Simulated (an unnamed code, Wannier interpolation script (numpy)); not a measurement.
**NaBi: Hall response under strain**

How sensitive is the Hall response of NaBi to the lattice?

Calculated with the unnamed code; PBE, plane waves, spinors with spin–orbit coupling; Wannier interpolation.

Report form: the programs' logs are mostly left out.

### 1. Set-up

It takes space group P4/mmm (No. 123, tetragonal). The conventional cell has a = 3.405 Å, b = 3.405 Å, c = 4.867 Å, α = 90.00°, β = 90.00°, γ = 90.00°. Nearest to Na lie 4 Na at 3.41 Å and 8 Bi at 3.42 Å. Nearest to Bi lie 4 Bi at 3.41 Å and 8 Na at 3.42 Å. Farther neighbours are not listed.

The cell is taken from the Materials Project. The cell comes from a database of computed structures and need not be a phase that has been made.

### 2. Self-consistent run, the unnamed code

Without spin–orbit coupling the spin Hall conductivity of a non-magnetic crystal vanishes, so the run uses two-component states. It also sets the energy scale for the windows of the Wannier step. A path through the zone is solved too, as a test for the model.

File input.yaml:

```yaml
crystal:
  lattice:
    - [3.40520362, 0.0, 0.0]
    - [0.0, 3.40520362, 0.0]
    - [0.0, 0.0, 4.86713862]
  atoms:
    - { symbol: Na, position: [0.5, 0.5, 0.5] }
    - { symbol: Bi, position: [0.0, 0.0, 0.0] }
kpoints:
  mp_grid: { grid: [6, 6, 5] }
  band_path:
    path:
      - [0.0, 0.0, 0.0]
      - [0.0, 0.5, 0.0]
      - [0.5, 0.5, 0.0]
      - [0.0, 0.0, 0.0]
      - [0.0, 0.0, 0.5]
      - [0.0, 0.5, 0.5]
    npoints: 15
scf:
  occupations: { method: fermi_dirac, width: 0.05 }
  n_extra_bands: 12
  max_iter: 120
hamiltonian:
  xc: pbe
magnetization:
  noncollinear: true
  spin_orbit: true
output:
  write_bands: true
  eigenvalues: true
checkpoint:
  write: ck
```

The run is started by

```sh
> dft run input.yaml --threads 2 --pin off --max-ram 5120MiB --backend cpu --events-out ev --progress --plain --runs-dir out
```

Wall time 14 s (2 threads of Arm Neoverse V2, shared host); peak memory 0.45 GiB; 28 s of CPU time.

This step gave:

| Item | Value |
| --- | --- |
| Fermi energy | 7.804 eV |

The run, held to time reversal, converged; its Fermi energy lies at 7.80 eV on this program's zero.

### 3. Overlaps and projections

Hall sums need up to millions of k-points, far too many to solve directly. Wannier functions carry the Hamiltonian from a coarse mesh to any point. States in the frozen window are kept exactly on the mesh, and the wide outer window gives the s and p orbitals states to project on.

Trial orbitals: Na 3s, Na 3p, Bi 6s and Bi 6p (16 spinor functions). The windows are counted from the Fermi energy of the run before: outer to 26.8 eV above it, frozen to 3.0 eV.

input.yaml, the sections that differ from step 2:

```yaml
kpoints:
  mp_grid: { grid: [6, 6, 5] }
checkpoint:
  read: ck
output:
  wannier:
    kmesh: [4, 4, 3]
    projections:
      - { species: Na, l: s, shell: 3 }
      - { species: Na, l: p, shell: 3 }
      - { species: Bi, l: s, shell: 6 }
      - { species: Bi, l: p, shell: 6 }
    seedname: w
    disentanglement: { window: [-4.13, 34.65], frozen_window: [-4.13, 10.8] }
# crystal, scf, hamiltonian, magnetization: as in step 2
```

Wall time 40 s (2 threads); peak memory 0.59 GiB.

The run warns that some states missed the solver's threshold; the test on the path below shows whether that reached the model.

The run wrote the overlaps, projections and energies for the next step.

### 4. Sums over the zone

The spin Berry curvature peaks sharply where spin–orbit coupling splits states near the Fermi energy, so the sum is repeated on finer meshes, and a temperature smooths the occupation step.

A script picks the subspace from the projections, lowers the spread by a short descent, and takes spin and orbital operators from the orthonormalised projections. Pairs of states closer than 0.02 eV are damped in the spin and orbital sums (the key broadening serves the optics alone). Meshes are rounded to multiples of the Wannier mesh, and the results are averaged over the point group, which imposes its zeros and equalities. The tops of the windows are set anew from the energies on the Wannier mesh. The key l_leaves_out drops the listed p shells from the orbital operator. 

File berry.in:

```
seed = w
model = projections
fermi_energy = 7.80389
temperature = 100
threads = 2
electrons = 6
meshes = 28 28 21  60 60 45  92 92 69
reduce_mesh = true
outer_window = -4.13 34.64
frozen_window = -4.13 10.80
subspace_iterations = 15
spread_steps = 150
start = atomic
l_leaves_out = 2  # p shells of the metals
broadening = 0.05
bands_file = bands.tsv
path = 0 0 0  0 0.5 0  0.5 0.5 0  0 0 0  0 0 0.5  0 0.5 0.5
check_window = 1.5
```

The run is started by

```sh
> python berry.py berry.in
```

Run time: 22 s. Hardware: 2 threads; peak memory 0.19 GiB; 43 s of CPU time.

The model misses the run's bands near the Fermi energy by more than 50 meV r.m.s. or 400 meV, so its sums are not taken as properties.

Numbers from this step:

```
least singular value of the projections            : 0.07048
miss along the path near the Fermi energy, r.m.s.  : 0.1339 eV
miss along the path near the Fermi energy, largest : 0.5152 eV
```

### 5. Self-consistent run, the unnamed code

The cell is changed (volume strain -0.060, counted from the unstrained cell), and the chain is run anew.

The cell differs from the one that the last finished run ended in (a 3.405 → 3.336 Å, b 3.405 → 3.336 Å, c 4.867 → 4.768 Å).

input.yaml, the sections that differ from step 3:

```yaml
crystal:
  lattice:
    - [3.33569016, 0.0, 0.0]
    - [0.0, 3.33569016, 0.0]
    - [0.0, 0.0, 4.76778138]
  atoms:
    - { symbol: Na, position: [0.5, 0.5, 0.5] }
    - { symbol: Bi, position: [0.0, 0.0, 0.0] }
kpoints:
  mp_grid: { grid: [6, 6, 5] }
  band_path:
    path:
      - [0.0, 0.0, 0.0]
      - [0.0, 0.5, 0.0]
      - [0.5, 0.5, 0.0]
      - [0.0, 0.0, 0.0]
      - [0.0, 0.0, 0.5]
      - [0.0, 0.5, 0.5]
    npoints: 15
output:
  write_bands: true
  eigenvalues: true
checkpoint:
  write: ck
# scf, hamiltonian, magnetization: as in step 3
```

The run is started by

```sh
> dft run input.yaml --threads 2 --pin off --max-ram 5120MiB --backend cpu --events-out ev --progress --plain --runs-dir out
```

The job ended after 13 s (2 threads; peak memory 0.44 GiB; 26 s of CPU time).

Read from the output:

* Fermi energy: 8.601 eV

The run, held to time reversal, converged; its Fermi energy lies at 8.60 eV on this program's zero.

### 6. Overlaps and projections

The Wannier step is made anew for this run.

Trial orbitals: Na 3s, Na 3p, Bi 6s and Bi 6p (16 spinor functions). The windows are counted from the Fermi energy of the run before: outer to 28.0 eV above it, frozen to 3.0 eV.

input.yaml, the sections that differ from step 5:

```yaml
kpoints:
  mp_grid: { grid: [6, 6, 5] }
checkpoint:
  read: ck
output:
  wannier:
    kmesh: [4, 4, 3]
    projections:
      - { species: Na, l: s, shell: 3 }
      - { species: Na, l: p, shell: 3 }
      - { species: Bi, l: s, shell: 6 }
      - { species: Bi, l: p, shell: 6 }
    seedname: w
    disentanglement: { window: [-3.69, 36.57], frozen_window: [-3.69, 11.6] }
# crystal, scf, hamiltonian, magnetization: as in step 5
```

Wall time 36 s (2 threads); peak memory 0.57 GiB; 69 s of CPU time.

The run warns that some states missed the solver's threshold; the test on the path below shows whether that reached the model.

The run wrote the overlaps, projections and energies for the next step.

### 7. Sums over the zone

The script again builds its own model from the overlaps and sums it.

File berry.in:

```
seed = w
model = projections
fermi_energy = 8.60069
temperature = 100
threads = 2
electrons = 6
meshes = 28 28 21  60 60 45  92 92 69
reduce_mesh = true
outer_window = -3.69 36.46
frozen_window = -3.69 11.60
subspace_iterations = 15
spread_steps = 150
start = atomic
broadening = 0.1
bands_file = bands.tsv
path = 0 0 0  0 0.5 0  0.5 0.5 0  0 0 0  0 0 0.5  0 0.5 0.5
check_window = 1.5
```

The run is started by

```sh
> python berry.py berry.in
```

It took 21 s on 2 threads; peak memory 0.19 GiB; 40 s of CPU time.

The model misses the run's bands near the Fermi energy by more than 50 meV r.m.s. or 400 meV, so its sums are not taken as properties.

This step gave:

* least singular value of the projections: 0.06361
* miss along the path near the Fermi energy, r.m.s.: 0.1345 eV
* miss along the path near the Fermi energy, largest: 0.5610 eV

### 8. SCF on spinors, the unnamed code

The cell is changed (axial strain +0.040, counted from the unstrained cell), and the chain is run anew.

The cell differs from the one that the last finished run ended in (c 4.768 → 5.062 Å; other edges change by under 0.2 %).

input.yaml, the sections that differ from step 6:

```yaml
crystal:
  lattice:
    - [3.33907687, 0.0, 0.0]
    - [0.0, 3.33907687, 0.0]
    - [0.0, 0.0, 5.06182416]
  atoms:
    - { symbol: Na, position: [0.5, 0.5, 0.5] }
    - { symbol: Bi, position: [0.0, 0.0, 0.0] }
kpoints:
  mp_grid: { grid: [6, 6, 4] }
  band_path:
    path:
      - [0.0, 0.0, 0.0]
      - [0.0, 0.5, 0.0]
      - [0.5, 0.5, 0.0]
      - [0.0, 0.0, 0.0]
      - [0.0, 0.0, 0.5]
      - [0.0, 0.5, 0.5]
    npoints: 15
output:
  write_bands: true
  eigenvalues: true
checkpoint:
  write: ck
# scf, hamiltonian, magnetization: as in step 6
```

The run is started by

```sh
> dft run input.yaml --threads 2 --pin off --max-ram 5120MiB --backend cpu --events-out ev --progress --plain --runs-dir out
```

Run time: 13 s. Hardware: 2 threads; peak memory 0.45 GiB; 26 s of CPU time.

Numbers from this step:

```yaml
fermi_energy: 7.939 eV
```

The run, held to time reversal, converged; its Fermi energy lies at 7.94 eV on this program's zero.

### 9. The Wannier set

Trial orbitals: Na 3s, Na 3p, Bi 6s and Bi 6p (16 spinor functions). The windows are counted from the Fermi energy of the run before: outer to 26.8 eV above it, frozen to 3.0 eV.

input.yaml, the sections that differ from step 8:

```yaml
kpoints:
  mp_grid: { grid: [6, 6, 4] }
checkpoint:
  read: ck
output:
  wannier:
    kmesh: [4, 4, 3]
    projections:
      - { species: Na, l: s, shell: 3 }
      - { species: Na, l: p, shell: 3 }
      - { species: Bi, l: s, shell: 6 }
      - { species: Bi, l: p, shell: 6 }
    seedname: w
    disentanglement:
      window: [-4.25, 34.78]
      frozen_window: [-4.25, 10.94]
      conv_tol: 1.0e-07
      mix: 1.0
    minimise: true
    conv_tol: 1.0e-05
    max_iter: 1500
    write_tb: true
# crystal, scf, hamiltonian, magnetization: as in step 8
```

Wall time 37 s (2 threads); peak memory 0.59 GiB; 71 s of CPU time.

Numbers from this step:

| Quantity | Value |
| --- | --- |
| gauge-invariant spread | 25.26 Å² |
| total spread | 33.48 Å² |
| line searches of the spread | 49 |
| subspace iterations | 64 |
| mean miss of frozen states between mesh points | 0.08049 eV |

The run warns that some states missed the solver's threshold; the test on the path below shows whether that reached the model.

### 10. Sums over the zone

File berry.in:

```
seed = w
model = projections
fermi_energy = 7.93942
temperature = 100
threads = 2
electrons = 6
meshes = 28 28 21  60 60 45  92 92 69
reduce_mesh = true
outer_window = -4.25 34.61
frozen_window = -4.25 10.94
subspace_iterations = 15
spread_steps = 150
start = atomic
broadening = 0.05
bands_file = bands.tsv
path = 0 0 0  0 0.5 0  0.5 0.5 0  0 0 0  0 0 0.5  0 0.5 0.5
check_window = 1.5
```

The run is started by

```sh
> python berry.py berry.in
```

Run time: 19 s. Hardware: 2 threads; peak memory 0.19 GiB.

The model misses the run's bands near the Fermi energy by more than 50 meV r.m.s. or 400 meV, so its sums are not taken as properties.

This step gave:

```yaml
least_singular_value_of_the_projections: 0.06427
miss_along_the_path_near_the_fermi_energy_r_m_s: 0.1469 eV
miss_along_the_path_near_the_fermi_energy_largest: 0.5260 eV
```

### 11. Summary of results

| Item | Value |
| --- | --- |
| comparison | none obtained |

What this shows: Fewer than two runs gave values that stand (unstrained: the model missed its limits, volume strain -0.060: the model missed its limits and axial strain +0.040: the model missed its limits), so the series gives no comparison.

[Logs and program files are shortened in this print: banners, set-up blocks, solver, clock and traceback lines can be left out without a mark of their own.]

[Logs are printed without paths, hosts, clocks, repeated set-up lines and the standing remarks that a program may print on its own settings, such as how far it seeks lower states.]

[Hosts, paths, dates, database ids (printed as entryN), source tags and the programs' standing remarks are cut or masked in the printed files.]

[Where a cell is said to come from a database of computed structures, the database is the Materials Project.]

[Lattice constants of own cells that a recipe calls measured were typed without a cited source.]
